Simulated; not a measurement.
# What HfPbO3 (Pm-3m) distorts into, part 2 of 3

Aim: this structure of HfPbO3 (Pm-3m) is to be tested for unstable modes, and one is followed downhill.

DFT PBEsol, scalar-relativistic, plane waves, PAW; PAW set soft_1.

So far. Step 4 (The mode frozen in, largest atomic shift 0.32 Å): The run ends at a pressure of 0.25 GPa, with forces up to 0.63 eV/Å.

**5. Energy along the mode, all amplitudes (two of the runs are shown above)**

An imaginary frequency means negative curvature, so the energy should fall and then rise again as anharmonic terms take over.

Numbers from this step:

- depth at the lowest point sampled: 19.34 meV/atom
- largest atomic shift at that point: 0.32 Å

Energy from the parent against largest atomic shift:

```
largest atomic shift (Å)  energy from the parent (meV/atom)
                   0.000                                  0
                   0.040                             -0.474
                   0.080                              -1.86
                   0.140                              -5.42
                   0.220                              -11.9
                   0.320                              -19.3
                   0.450                              -16.9
                   0.600                               33.1
```

Displacement at unit largest shift by atom:

```
atom  x (Å)   y (Å)   z (Å)   size
 Hf1  0.000  -0.092  -0.092  0.130
 Pb2  0.000   0.213   0.213  0.301
  O3  0.000  -0.707  -0.707  1.000
  O4  0.000  -0.318  -0.707  0.775
  O5  0.000  -0.707  -0.318  0.775
```

The lowest of the steps tried is at 0.32 Å, 19.3 meV/atom below the parent; the bottom of the well need not coincide with a step.

**6. Relaxation from the frozen mode**

Starting from the lowest point found, all atoms and the cell are let go, so that strain and other modes of the same symmetry can join in.

input.yaml

```yaml
crystal:
  lattice:
    - [4.1192472419, 0.0, 0.0]
    - [0.0, 4.1192472419, 0.0]
    - [0.0, 0.0, 4.1192472419]
  atoms:
    - { symbol: Hf, position: [0.5, 0.4928462024, 0.4928462024] }
    - { symbol: Pb, position: [0.0, 0.0165505861, 0.0165505861] }
    - { symbol: O, position: [0.0, 0.4450690486, 0.4450690486] }
    - { symbol: O, position: [0.5, -0.0246733003, 0.4450690486] }
    - { symbol: O, position: [0.5, 0.4450690486, -0.0246733003] }
kpoints:
  mp_grid: { grid: [12, 12, 12] }
hamiltonian:
  xc: pbesol
  pseudopotentials: { kind: paw, paw: { folder: soft_1 }, xc_functional: pbe }
scf:
  occupations: { method: fixed }
output:
  forces: true
  stress: true
  eigenvalues: true
relax:
  adjacent_minimum: "off"
  f_tol: 0.002
  max_steps: 120
  cell: { stress_tol: 0.03 }
```

Run with:

```
$ dft run input.yaml --threads 4 --pin off --max-ram 10240MiB --backend cpu --events-out ev --progress --plain --runs-dir out
```

Numbers of over 12 decimals in the logs are rounded to 6 here.

What it wrote:

```text
[...]
Crystal: 5 atoms, lattice volume = 69.896 Å³
Basis set: ecut = 420 eV, 1357 PW (Γ), exchange–correlation on 60×60×60 points (8 copies of the dense FFT grid, shifted against one another)
Bands: 35, of which v1, the nominal top of the filled ones, is band 29 counted from 1 (28 counted from 0)
Symmetry: 4 space group operations
[...]
k-points: 301 of 1728 (time reversal used)
[...]
SCF iter   1: F=—  HF=-29046.999235 eV  |F-HF|=—  |Δ(HF+E_count)|=         —  Δρ=9.29e-2  dr2=9.27e0  ethr=3.10e-3  ⟨swp⟩=4.5  Hψ=33332  notcnv=0  defer=926
[...]
SCF iter  11: F=-29043.567753 eV  HF=-29043.567753 eV  |F-HF|=3.61e-9  |Δ(HF+E_count)|=   6.52e-8  Δρ=4.24e-6  dr2=1.56e-8  ethr=1.72e-10  ⟨swp⟩=11.4  Hψ=54576  notcnv=0
SCF 1 converged in 11 iterations: F = -29043.567753 eV  dr2 = 1.56e-8
[...]
relax step   1: F+E_penalty+E_count = -29043.56775268 eV  Δ(F+E_penalty+E_count) = +0.000e0 eV  max|allowed force component| = 4.444e-1 eV/Å  Δτ_max = 0.0000 Å  P = +0.248 GPa  Ω = 69.896 Å³  (11 SCF iters, dr2 threshold 1.00e-7 eV, accepted)
Crystal: 5 atoms, lattice volume = 71.094 Å³
Basis set: ecut = 420 eV, 1361 PW (Γ), exchange–correlation on 60×60×60 points (8 copies of the dense FFT grid, shifted against one another)
[...]
iter 1 solved again at ethr=3.90e-4 eV; its pass at ethr=3.10e-3 eV (dr2=2.26e-1 eV) is discarded
[...]
SCF iter   8: F=-29043.603217 eV  HF=-29043.603217 eV  |F-HF|=2.55e-8  |Δ(HF+E_count)|=   2.54e-7  Δρ=1.17e-5  dr2=1.46e-7  ethr=8.62e-10  ⟨swp⟩=11.9  Hψ=67213  notcnv=0
SCF 2 converged in 8 iterations: F = -29043.603217 eV  dr2 = 1.46e-7
relax step   2: F+E_penalty+E_count = -29043.60321672 eV  Δ(F+E_penalty+E_count) = -3.546e-2 eV  max|allowed force component| = 3.355e-1 eV/Å  Δτ_max = 0.1950 Å  P = +1.199 GPa  Ω = 71.094 Å³  energy of the carried Pulay correction = -2.824e-3 eV  (8 SCF iters, dr2 threshold 5.00e-7 eV, accepted)
Crystal: 5 atoms, lattice volume = 70.918 Å³
[...]
SCF iter   7: F=-29043.632024 eV  HF=-29043.632024 eV  |F-HF|=2.02e-7  |Δ(HF+E_count)|=   5.68e-7  Δρ=2.32e-5  dr2=3.89e-7  ethr=8.62e-10  ⟨swp⟩=10.4  Hψ=72165  notcnv=0
SCF 3 converged in 7 iterations: F = -29043.632024 eV  dr2 = 3.89e-7
relax step   3: F+E_penalty+E_count = -29043.63202363 eV  Δ(F+E_penalty+E_count) = -2.881e-2 eV  max|allowed force component| = 8.259e-2 eV/Å  Δτ_max = 0.0715 Å  P = -0.182 GPa  Ω = 70.918 Å³  energy of the carried Pulay correction = -2.413e-3 eV  (7 SCF iters, dr2 threshold 5.00e-7 eV, accepted)
[... from here on, the SCF cycles and remarks between the steps are left out ...]
relax step   4: F+E_penalty+E_count = -29043.63387299 eV  Δ(F+E_penalty+E_count) = -1.849e-3 eV  max|allowed force component| = 4.649e-2 eV/Å  Δτ_max = 0.0099 Å  P = -0.040 GPa  Ω = 70.925 Å³  energy of the carried Pulay correction = -2.428e-3 eV  (5 SCF iters, dr2 threshold 5.00e-7 eV, accepted)
relax step   5: F+E_penalty+E_count = -29043.63484428 eV  Δ(F+E_penalty+E_count) = -9.713e-4 eV  max|allowed force component| = 6.188e-2 eV/Å  Δτ_max = 0.0082 Å  P = +0.010 GPa  Ω = 70.947 Å³  energy of the carried Pulay correction = -2.480e-3 eV  (5 SCF iters, dr2 threshold 3.36e-7 eV, accepted)
relax step   6: F+E_penalty+E_count = -29043.63520742 eV  Δ(F+E_penalty+E_count) = -3.631e-4 eV  max|allowed force component| = 8.408e-3 eV/Å  Δτ_max = 0.0075 Å  P = +0.036 GPa  Ω = 70.957 Å³  energy of the carried Pulay correction = -2.504e-3 eV  (5 SCF iters, dr2 threshold 2.39e-7 eV, accepted)
relax step   7: F+E_penalty+E_count = -29043.63519998 eV  Δ(F+E_penalty+E_count) = +7.446e-6 eV  max|allowed force component| = 2.089e-3 eV/Å  Δτ_max = 0.0014 Å  P = +0.001 GPa  Ω = 70.966 Å³  energy of the carried Pulay correction = -2.525e-3 eV  (5 SCF iters, dr2 threshold 1.27e-8 eV, accepted)
relax step   8: F+E_penalty+E_count = -29043.63519191 eV  Δ(F+E_penalty+E_count) = +8.071e-6 eV  max|allowed force component| = 3.893e-4 eV/Å  Δτ_max = 0.0005 Å  P = -0.008 GPa  Ω = 70.970 Å³  energy of the carried Pulay correction = -2.535e-3 eV  (6 SCF iters, dr2 threshold 2.73e-10 eV, accepted)
relax step   9: F+E_penalty+E_count = -29043.63828741 eV  Δ(F+E_penalty+E_count) = -3.096e-3 eV  max|allowed force component| = 1.798e-4 eV/Å  Δτ_max = 0.0000 Å  P = +0.066 GPa  Ω = 70.970 Å³  stress off target by 1.46e-1 GPa  SCF on the basis re-selected at this cell (its energy is not comparable with the rows above)  (7 SCF iters)
relax step  10: F+E_penalty+E_count = -29043.63822601 eV  Δ(F+E_penalty+E_count) = +6.140e-5 eV  max|allowed force component| = 4.017e-4 eV/Å  Δτ_max = 0.0011 Å  P = +0.005 GPa  Ω = 71.007 Å³  energy of the carried Pulay correction = -8.618e-5 eV  (4 SCF iters, dr2 threshold 5.36e-8 eV, accepted)
[...]
SCF iter   7: F=-29043.638320 eV  HF=-29043.638320 eV  |F-HF|=0.00e0  |Δ(HF+E_count)|=  1.09e-11  Δρ=7.32e-8  dr2=3.39e-12  ethr=1.00e-12  ⟨swp⟩=12.5  Hψ=63795  notcnv=0
SCF 11 converged in 7 iterations: F = -29043.638320 eV  dr2 = 3.39e-12
relax step  11: F+E_penalty+E_count = -29043.63831959 eV  Δ(F+E_penalty+E_count) = -9.358e-5 eV  max|allowed force component| = 3.533e-4 eV/Å  Δτ_max = 0.0000 Å  P = +0.006 GPa  Ω = 71.007 Å³  stress off target by 1.23e-2 GPa  SCF on the basis re-selected at this cell (its energy is not comparable with the rows above)  (7 SCF iters)
[...]
SCF converged after 7 iterations
Free energy (F): -29043.638320 eV
[...]
Internal energy: -29043.638320 eV  (E = F + TS)
E sigma→0 (E₀):  -29043.638320 eV
Fermi energy:    10.914938 eV
[...]
--- Forces (eV/Å), atoms counted from 1 ---
  atom   1  Hf     0.00000000     0.00024677     0.00024677
  atom   2  Pb    -0.00000000    -0.00011579    -0.00011579
  atom   3  O      0.00000000     0.00035314     0.00035314
  atom   4  O      0.00000000    -0.00020524    -0.00027959
  atom   5  O      0.00000000    -0.00027959    -0.00020524
  max |Σ_I F_I| component: 7.11e-7 eV/Å
--- Stress (GPa, compression-positive) ---
       -0.001335      -0.000000      -0.000000
       -0.000000       0.009749       0.002530
       -0.000000       0.002530       0.009749
  P = ⅓ Tr σ = 0.0061 GPa (0.061 kbar)
--- Band table (eV; the first three rows and the last of 301) ---
  k-point 0: bands = [... 25 lower, 9.6245, 9.7667, 9.8535, 10.2381, 14.8337, 15.2205, 15.3914, 16.4877, ... 2 higher]
  k-point 1: bands = [... 25 lower, 9.5720, 9.7669, 9.8339, 10.1867, 14.8946, 15.2934, 15.4320, 16.3470, ... 2 higher]
  k-point 2: bands = [... 25 lower, 9.5015, 9.7411, 9.7721, 10.1172, 14.9880, 15.5544, 15.5610, 15.8723, ... 2 higher]
  k-point 300: bands = [... 25 lower, 7.3308, 10.3590, 10.4770, 10.6834, 16.8709, 17.0347, 17.1124, 18.1168, ... 2 higher]
--- Relaxed structure (9 steps of the walk, 9 accepted, 2 SCFs on fresh bases) ---
  F+E_penalty+E_count = -29043.63831959 eV   max|allowed force component| = 3.533e-4 eV/Å   (the final SCF, on the basis selected at the relaxed cell)
  cell:  # Å, volume = 71.0066 Å³
    - [4.104443, 0, 0]
    - [0, 4.159522, 0.040892]
    - [0, 0.040892, 4.159522]
  atoms:
    - { symbol: Hf, position: [0.5, 0.485651, 0.485651] }
    - { symbol: Pb, position: [0.0, 0.041327, 0.041327] }
    - { symbol: O, position: [0, 0.441791, 0.441791] }
    - { symbol: O, position: [0.5, -0.032058, 0.438150] }
    - { symbol: O, position: [0.5, 0.438150, -0.032058] }
```

It took 4.2 min on 4 threads of Arm Neoverse V1, shared host; peak memory 0.84 GiB; 17 min of CPU time.

The steps of the relaxation:

```
step  energy less that of the first step (eV)  largest force component (eV/Å)  pressure (GPa)  volume (Å³)
   1                                   0.0000                          0.4444            0.25        69.90
   2                                  -0.0355                          0.3355            1.20        71.09
   3                                  -0.0643                          0.0826           -0.18        70.92
   4                                  -0.0661                          0.0465           -0.04        70.92
   5                                  -0.0671                          0.0619            0.01        70.95
   6                                  -0.0675                          0.0084            0.04        70.96
   7                                  -0.0674                          0.0021            0.00        70.97
   8                                  -0.0674                          0.0004           -0.01        70.97
  9*                                  -0.0705                          0.0002            0.07        70.97
  10                                  -0.0705                          0.0004            0.01        71.01
 11*                                  -0.0706                          0.0004            0.01        71.01
```

Relaxation steps marked * repeat the geometry before them on a plane-wave basis chosen anew for their cell, so energy and pressure can jump there.

Forces are held to the 4 operations that the run works with; a distortion that breaks them can't arise in this run.

```
conventional cell, symmetrised  before  after  change
                         a (Å)   4.119  4.104  -0.4 %
                         b (Å)   5.825  5.825  -0.0 %
                         c (Å)   5.825  5.940  +2.0 %
              volume (Å³/atom)   13.98  14.20  +1.6 %
```

The atoms that moved most (Å, as changes of fractional coordinates times the final cell):

```
atom     dx      dy      dz  length
 Pb2  0.000   0.104   0.104   0.147
 Hf1  0.000  -0.030  -0.030   0.043
  O4  0.000  -0.031  -0.029   0.043
  O5  0.000  -0.029  -0.031   0.043
  O3  0.000  -0.014  -0.014   0.019
```

This step gave:

- pressure: 0.006054 GPa
- gap on the k-mesh: 2.590 eV
- volume per atom: 14.20 Å³

The distorted start has space group Amm2; the relaxation ends in Amm2.

**7. The new phase in its own primitive cell**

The relaxed structure is symmetrised, reduced to its primitive cell and relaxed tightly, as its phonons need.

input.yaml, the sections that differ from step 6:

```yaml
crystal:
  lattice:
    - [4.104442982, 0.0, 0.0]
    - [0.0, 2.9123105669, 2.9701411841]
    - [0.0, -2.9123105669, 2.9701411841]
  atoms:
    - { symbol: Hf, position: [0.5, 0.4856506513, 0.4856506513] }
    - { symbol: Pb, position: [0.0, 0.0413273218, 0.0413273218] }
    - { symbol: O, position: [0.0, 0.4417909609, 0.4417909609] }
    - { symbol: O, position: [0.5, 0.9679424617, 0.4381501898] }
    - { symbol: O, position: [0.5, 0.4381501898, 0.9679424617] }
kpoints:
  mp_grid: { grid: [6, 6, 6] }
relax:
  adjacent_minimum: "off"
  f_tol: 0.001
  max_steps: 60
  cell: { stress_tol: 0.01 }
# hamiltonian, scf, output: as in step 6
```

What it wrote:

```text
[...]
Crystal: 5 atoms, lattice volume = 71.007 Å³
Basis set: ecut = 420 eV, 1361 PW (Γ), exchange–correlation on 60×60×60 points (8 copies of the dense FFT grid, shifted against one another)
Bands: 35, of which v1, the nominal top of the filled ones, is band 29 counted from 1 (28 counted from 0)
Symmetry: 4 space group operations
[...]
k-points: 52 of 216 (time reversal used)
[...]
cell:  # Å, volume = 71.0106 Å³
    - [4.104465, 0, 0]
    - [0, 2.912287, 2.970314]
    - [0, -2.912287, 2.970314]
  atoms:
    - { symbol: Hf, position: [0.5, 0.485643, 0.485643] }
    - { symbol: Pb, position: [0, 0.041358, 0.041358] }
    - { symbol: O, position: [0, 0.441804, 0.441804] }
    - { symbol: O, position: [0.5, 0.967932, 0.438125] }
    - { symbol: O, position: [0.5, 0.438125, 0.967932] }
[key lines of the parts left out:]
SCF converged after 7 iterations
Free energy (F): -29043.638280 eV
Fermi energy:    10.914207 eV
P = ⅓ Tr σ = -0.0007 GPa (-0.007 kbar)
```

The job ended after 14 s (4 threads; peak memory 0.44 GiB; 52 s of CPU time).

Little changed from the start: no atom moved by 0.005 Å and no cell edge by 0.1 %.

This step gave:

- pressure: -7.00e-4 GPa
- direct gap on mesh: 2.818 eV

The largest force component left is 0.96 meV/Å and the pressure is -0.001 GPa, within the tolerances set. The cell now holds 14.20 Å³/atom.

(Part 2 of 3 ends here.)

[Logs are printed without paths, hosts, clocks, repeated set-up lines and the standing remarks that a program may print on its own settings, such as how far it seeks lower states.]

[Hosts, paths, dates, database ids (printed as entryN), source tags and the programs' standing remarks are cut or masked in the printed files.]
